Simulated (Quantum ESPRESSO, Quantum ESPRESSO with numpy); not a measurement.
# LiHF2: band edges, effective masses and transport, part 2 of 2

Aim: where do the bands of LiHF2 have their extrema, how heavy are electrons and holes, and what Seebeck coefficient follows?

Quantum ESPRESSO 7.5; DFT LDA, scalar-relativistic, plane waves, GBRV ultrasoft pseudopotentials.

So far. Step 6 (Bands along a path): On this path the gap is indirect, 8.20 eV, with the valence top at T and the conduction bottom at Γ. The least direct gap is 8.42 eV. Step 9 (Curvature at the band edges): The refined gap is 8.198 eV, 4 meV under the value on the ground-state mesh, which misses an extremum.

## (10) Transport from the interpolated bands

The bands are interpolated by star functions and summed on a fine mesh. With rigid bands and one relaxation time τ, the Seebeck coefficient is free of τ and the conductivities scale with it.

This step: DFT LDA, scalar-relativistic, plane waves, GBRV ultrasoft pseudopotentials (Quantum ESPRESSO with numpy post-processing).

Numbers from this step:

| Property | Result |
| --- | --- |
| hole density-of-states mass at 300 K | 12.8 m_e, all valleys |
| electron density-of-states mass at 300 K | 0.762 m_e, all valleys; rough where light |
| gap used | 8.198 eV |

Rigid bands, constant relaxation time; rows that the mesh does not resolve are left out; y agrees with x. Transport, by row, the first 40 of 48 rows:

| T (K) | doping (cm^-3, + holes) | mu - E_VBM (eV) | S x (uV/K) | S z (uV/K) | sigma/tau x (1/(Ω m s)) | sigma/tau z (1/(Ω m s)) | kappa_e/tau x (W/(m K s)) | kappa_e/tau z (W/(m K s)) | S² sigma/tau x (W/(m K² s)) | S² sigma/tau z (W/(m K² s)) | R_H, B along z (cm³/C) | Lorenz number (1e-8 V²/K²) | conductivity mass (m_e) | minority/majority carriers | mean S with tau ~ 1/DOS (uV/K) |
| --- | --- | --- | --- | --- | --- | --- | --- | --- | --- | --- | --- | --- | --- | --- | --- |
| 300 | -1.00e21 | 8.635 | -26.2 | -21.9 | 3.37e19 | 2.64e19 | 2.44e14 | 1.90e14 | 2.31e10 | 1.26e10 | -0.00622 | 2.4 | 0.9 | 9.90e-146 | -13.1 |
| 300 | -3.00e20 | 8.403 | -52.6 | -49.3 | 1.06e19 | 9.30e18 | 7.46e13 | 6.48e13 | 2.93e10 | 2.26e10 | -0.0208 | 2.34 | 0.832 | 2.60e-141 | -30.7 |
| 300 | -1.00e20 | 8.294 | -98.6 | -96.2 | 3.67e18 | 3.36e18 | 2.38e13 | 2.14e13 | 3.57e10 | 3.11e10 | -0.0624 | 2.15 | 0.79 | 5.30e-139 | -66.7 |
| 300 | -3.00e19 | 8.229 | -177.2 | -175.1 | 1.12e18 | 1.04e18 | 6.64e12 | 6.05e12 | 3.52e10 | 3.19e10 | -0.208 | 1.96 | 0.772 | 2.20e-137 | -137.2 |
| 300 | -1.00e19 | 8.191 | -263.5 | -261.4 | 3.75e17 | 3.49e17 | 2.13e12 | 1.95e12 | 2.60e10 | 2.39e10 | -0.625 | 1.88 | 0.769 | 2.90e-136 | -219.1 |
| 300 | -3.00e18 | 8.155 | -364.1 | -362.1 | 1.12e17 | 1.05e17 | 6.28e11 | 5.75e11 | 1.49e10 | 1.38e10 | -2.09 | 1.85 | 0.768 | 3.80e-135 | -317.5 |
| 300 | -1.00e18 | 8.126 | -457.9 | -455.9 | 3.75e16 | 3.50e16 | 2.08e11 | 1.91e11 | 7.86e9 | 7.28e9 | -6.26 | 1.84 | 0.768 | 3.50e-134 | -410.6 |
| 300 | -1.00e17 | 8.066 | -655.9 | -653.9 | 3.75e15 | 3.50e15 | 2.08e10 | 1.90e10 | 1.61e9 | 1.50e9 | -62.6 | 1.84 | 0.768 | 3.60e-132 | -608.3 |
| 300 | 1.00e17 | 0.2418 | 992.2 | 1002 | 8.44e14 | 5.64e14 | 4.30e9 | 3.12e9 | 8.31e8 | 5.66e8 | 51.8 | 1.73 | 3.75 | 3.60e-132 | 961.5 |
| 300 | 1.00e18 | 0.1822 | 793.8 | 803.4 | 8.44e15 | 5.64e15 | 4.30e10 | 3.12e10 | 5.32e9 | 3.64e9 | 5.18 | 1.73 | 3.75 | 3.60e-134 | 763.1 |
| 300 | 3.00e18 | 0.1538 | 699.2 | 708.7 | 2.53e16 | 1.69e16 | 1.29e11 | 9.37e10 | 1.24e10 | 8.50e9 | 1.73 | 1.73 | 3.75 | 4.00e-135 | 668.4 |
| 300 | 1.00e19 | 0.1226 | 595.5 | 605 | 8.44e16 | 5.64e16 | 4.30e11 | 3.12e11 | 2.99e10 | 2.06e10 | 0.518 | 1.74 | 3.75 | 3.60e-136 | 564.7 |
| 300 | 3.00e19 | 0.094 | 500.9 | 510.5 | 2.53e17 | 1.69e17 | 1.29e12 | 9.38e11 | 6.35e10 | 4.41e10 | 0.173 | 1.74 | 3.76 | 4.00e-137 | 470.2 |
| 300 | 1.00e20 | 0.0622 | 397.6 | 407.2 | 8.42e17 | 5.64e17 | 4.32e12 | 3.14e12 | 1.33e11 | 9.35e10 | 0.0516 | 1.75 | 3.76 | 3.50e-138 | 367.1 |
| 300 | 3.00e20 | 0.0319 | 304.4 | 313.9 | 2.51e18 | 1.69e18 | 1.31e13 | 9.55e12 | 2.33e11 | 1.67e11 | 0.0171 | 1.77 | 3.78 | 3.60e-139 | 274.1 |
| 300 | 1.00e21 | -0.006 | 205.5 | 215.3 | 8.24e18 | 5.63e18 | 4.50e13 | 3.31e13 | 3.48e11 | 2.61e11 | 0.00499 | 1.86 | 3.82 | 2.50e-140 | 176.1 |
| 600 | -1.00e21 | 8.63 | -52.3 | -43.1 | 3.36e19 | 2.60e19 | 4.76e14 | 3.54e14 | 9.19e10 | 4.84e10 | -0.00623 | 2.34 | 0.907 | 9.40e-73 | -26.9 |
| 600 | -3.00e20 | 8.392 | -100.2 | -94 | 1.05e19 | 9.10e18 | 1.38e14 | 1.15e14 | 1.06e11 | 8.03e10 | -0.0208 | 2.17 | 0.841 | 3.10e-70 | -64.1 |
| 600 | -1.00e20 | 8.272 | -168.4 | -163.1 | 3.60e18 | 3.23e18 | 4.38e13 | 3.75e13 | 1.02e11 | 8.59e10 | -0.0624 | 2 | 0.81 | 9.50e-69 | -124.6 |
| 600 | -3.00e19 | 8.185 | -260.9 | -256.1 | 1.10e18 | 9.93e17 | 1.26e13 | 1.09e13 | 7.45e10 | 6.51e10 | -0.208 | 1.9 | 0.797 | 1.70e-67 | -213 |
| 600 | -1.00e19 | 8.121 | -352.2 | -347.5 | 3.66e17 | 3.33e17 | 4.15e12 | 3.60e12 | 4.54e10 | 4.03e10 | -0.625 | 1.86 | 0.793 | 1.80e-66 | -302.8 |
| 600 | -3.00e18 | 8.056 | -454.7 | -450.1 | 1.10e17 | 1.00e17 | 1.24e12 | 1.07e12 | 2.27e10 | 2.03e10 | -2.08 | 1.85 | 0.792 | 2.10e-65 | -404.7 |
| 600 | -1.00e18 | 7.998 | -549.1 | -544.5 | 3.67e16 | 3.34e16 | 4.12e11 | 3.58e11 | 1.11e10 | 9.91e9 | -6.25 | 1.85 | 0.792 | 1.90e-64 | -498.8 |
| 600 | -1.00e17 | 7.879 | -747.3 | -742.8 | 3.67e15 | 3.34e15 | 4.12e10 | 3.58e10 | 2.05e9 | 1.84e9 | -62.5 | 1.84 | 0.792 | 1.90e-62 | -697 |
| 600 | 1.00e17 | 0.5308 | 1074 | 1091 | 7.72e14 | 5.72e14 | 7.28e9 | 6.39e9 | 8.91e8 | 6.81e8 | 46.6 | 1.65 | 4 | 1.90e-62 | 1038 |
| 600 | 1.00e18 | 0.4118 | 875.5 | 892.6 | 7.72e15 | 5.72e15 | 7.28e10 | 6.39e10 | 5.92e9 | 4.56e9 | 4.66 | 1.65 | 4 | 1.90e-64 | 839.9 |
| 600 | 3.00e18 | 0.355 | 780.9 | 798 | 2.32e16 | 1.72e16 | 2.19e11 | 1.92e11 | 1.41e10 | 1.09e10 | 1.55 | 1.65 | 4 | 2.10e-65 | 745.3 |
| 600 | 1.00e19 | 0.2927 | 677.1 | 694.2 | 7.72e16 | 5.72e16 | 7.29e11 | 6.39e11 | 3.54e10 | 2.76e10 | 0.466 | 1.65 | 4 | 1.90e-66 | 641.5 |
| 600 | 3.00e19 | 0.2357 | 582.5 | 599.6 | 2.32e17 | 1.72e17 | 2.19e12 | 1.92e12 | 7.86e10 | 6.17e10 | 0.155 | 1.65 | 4 | 2.10e-67 | 546.9 |
| 600 | 1.00e20 | 0.173 | 479 | 496.1 | 7.71e17 | 5.72e17 | 7.29e12 | 6.40e12 | 1.77e11 | 1.41e11 | 0.0465 | 1.65 | 4 | 1.90e-68 | 443.4 |
| 600 | 3.00e20 | 0.1147 | 384.8 | 402 | 2.31e18 | 1.72e18 | 2.19e13 | 1.93e13 | 3.42e11 | 2.77e11 | 0.0154 | 1.66 | 4.01 | 2.00e-69 | 349.3 |
| 600 | 1.00e21 | 0.0474 | 282.9 | 300.2 | 7.62e18 | 5.73e18 | 7.34e13 | 6.50e13 | 6.10e11 | 5.16e11 | 0.00457 | 1.68 | 4.03 | 1.70e-70 | 247.8 |
| 900 | -1.00e21 | 8.62 | -77.2 | -62.8 | 3.35e19 | 2.53e19 | 6.93e14 | 4.80e14 | 2.00e11 | 1.00e11 | -0.00623 | 2.24 | 0.916 | 2.70e-48 | -40.6 |
| 900 | -3.00e20 | 8.372 | -139.7 | -129.7 | 1.04e19 | 8.80e18 | 1.98e14 | 1.54e14 | 2.03e11 | 1.48e11 | -0.0208 | 2.06 | 0.855 | 2.20e-46 | -94.7 |
| 900 | -1.00e20 | 8.235 | -217.5 | -208.9 | 3.54e18 | 3.09e18 | 6.36e13 | 5.08e13 | 1.68e11 | 1.35e11 | -0.0624 | 1.94 | 0.83 | 3.90e-45 | -167.4 |
| 900 | -3.00e19 | 8.121 | -314.6 | -306.4 | 1.07e18 | 9.46e17 | 1.87e13 | 1.50e13 | 1.06e11 | 8.88e10 | -0.208 | 1.88 | 0.821 | 5.70e-44 | -262.1 |
| 900 | -1.00e19 | 8.03 | -407.2 | -399.3 | 3.58e17 | 3.17e17 | 6.18e12 | 4.99e12 | 5.94e10 | 5.05e10 | -0.625 | 1.86 | 0.818 | 5.50e-43 | -353.9 |
| 900 | -3.00e18 | 7.935 | -510.3 | -502.4 | 1.08e17 | 9.53e16 | 1.85e12 | 1.50e12 | 2.80e10 | 2.41e10 | -2.08 | 1.86 | 0.817 | 6.30e-42 | -456.7 |
| 900 | -1.00e18 | 7.849 | -604.8 | -596.9 | 3.59e16 | 3.18e16 | 6.16e11 | 4.98e11 | 1.31e10 | 1.13e10 | -6.25 | 1.86 | 0.816 | 5.70e-41 | -551.1 |
| 900 | -1.00e17 | 7.67 | -803.1 | -795.2 | 3.59e15 | 3.18e15 | 6.16e10 | 4.98e10 | 2.31e9 | 2.01e9 | -62.5 | 1.86 | 0.816 | 5.70e-39 | -749.4 |

Mean of the diagonal. The Seebeck coefficient by p-type doping:

| p-type doping (cm^-3) | 300 K (μV/K) | 600 K (μV/K) | 900 K (μV/K) |
| --- | --- | --- | --- |
| 1.0e17 | 995 | 1080 | 1126 |
| 1.0e18 | 797 | 881 | 928 |
| 3.0e18 | 702 | 787 | 833 |
| 1.0e19 | 599 | 683 | 729 |
| 3.0e19 | 504 | 588 | 635 |
| 1.0e20 | 401 | 485 | 531 |
| 3.0e20 | 308 | 390 | 436 |
| 1.0e21 | 209 | 289 | 334 |

The density of states has structure finer than the step of the table below, so its rows give means over 0.25 eV, whole bins alone (the curve runs from -1.5 to 9.66 eV). Peaks (eV: height): -0.500: 8.39.

Table of density of states by energy, zero at the valence-band maximum; means over each step:

energy (eV), density of states (states/eV/cell) and a bar:
```
    -1.25       3.99 ##################
    -1.00       4.73 #####################
    -0.75       5.13 #######################
    -0.50       6.68 ##############################
    -0.25       4.03 ##################
     0.00       0.96 ####
     0.25       0.00 
     0.50       0.00 
     0.75       0.00 
     1.00       0.00 
     1.25       0.00 
     1.50       0.00 
     1.75       0.00 
     2.00       0.00 
     2.25       0.00 
     2.50       0.00 
     2.75       0.00 
     3.00       0.00 
     3.25       0.00 
     3.50       0.00 
     3.75       0.00 
     4.00       0.00 
     4.25       0.00 
     4.50       0.00 
     4.75       0.00 
     5.00       0.00 
     5.25       0.00 
     5.50       0.00 
     5.75       0.00 
     6.00       0.00 
     6.25       0.00 
     6.50       0.00 
     6.75       0.00 
     7.00       0.00 
     7.25       0.00 
     7.50       0.00 
     7.75       0.00 
     8.00       0.00 
     8.25       0.03 
     8.50       0.09 
     8.75       0.14 #
     9.00       0.21 #
     9.25       0.27 #
     9.50       0.29 #
```

Settings: bands on 12×12×12 points, 1086 star functions (5 a point), sums on 81×81×81; no shift of the gap.

The thermal density-of-states mass of electrons, 0.76 mₑ, agrees with 0.76 mₑ from the curvature and the valley count.

## (11) Results

```
gap                                                      : 8.198 eV, indirect
valence-band maximum                                     : k = (0.38, 0.44, 0.44)
conduction-band minimum                                  : Γ
electron masses (mₑ)                                     : 0.749, 0.749, 0.795
hole masses (mₑ)                                         : 1.86, 3.73, 32.8
hole valleys                                             : 6
Seebeck coefficient at 300 K, n-type 1e19 cm⁻³ (x, y, z) : -264, -264, -261 µV/K
Seebeck coefficient at 300 K, p-type 1e19 cm⁻³ (x, y, z) : 596, 596, 605 µV/K
```

What this shows: LiHF2 has an indirect gap of 8.20 eV at this level, from k = (0.38, 0.44, 0.44) to Γ, with conductivity masses of 0.76 mₑ (from the curvature) for electrons and 3.6 mₑ for holes. The conduction valley is nearly isotropic. At 1e20 cm⁻³ and 300 K the power factor over τ is larger for holes, by a factor of 3.5; equal relaxation times are assumed, which favours heavy bands. Between 1e17 and 1e18 cm⁻³ the Seebeck coefficient of holes falls by 198 µV/K, the (k/e) ln 10 = 198 µV/K a decade of a non-degenerate gas. Holes in wide-gap halides tend to trap themselves and hop, and such crystals are hard to dope, so the p-type rows are formal. Semilocal functionals usually give gaps that are too small, and light masses that are too light along with them. A valley off the symmetry points is so flat that its masses mean little at room temperature.

Measured cost of this study's runs, whether or not they are used above (Quantum ESPRESSO's pw.x, LDA, LiHF2, 4 atoms, cutoff 45 Ry), all on 4 MPI ranks of Arm Neoverse V1, shared host:

| run | k-mesh | dense mesh | runs | wall time |
| --- | --- | --- | --- | --- |
| SCF | 9×9×9 | – | 2 | 8.6 to 11 s each |
| cell relaxation | 9×9×9 | – | 1 | 73 s |
| states at fixed density | 12×12×12 | 12×12×12 | 1 | 18 s |
| bands at fixed density | – | – | 4 | 2.5 to 16 s each |

Each time is that of one step. Some steps read the files of earlier runs, which need not all be listed here.

[Launcher and loader lines and one remark on files are left out of these logs.]

[Logs are printed without paths, hosts, clocks, repeated set-up lines and the standing remarks that a program may print on its own settings, such as how far it seeks lower states.]

[Hosts, paths, dates, database ids (printed as entryN), source tags and the programs' standing remarks are cut or masked in the printed files.]
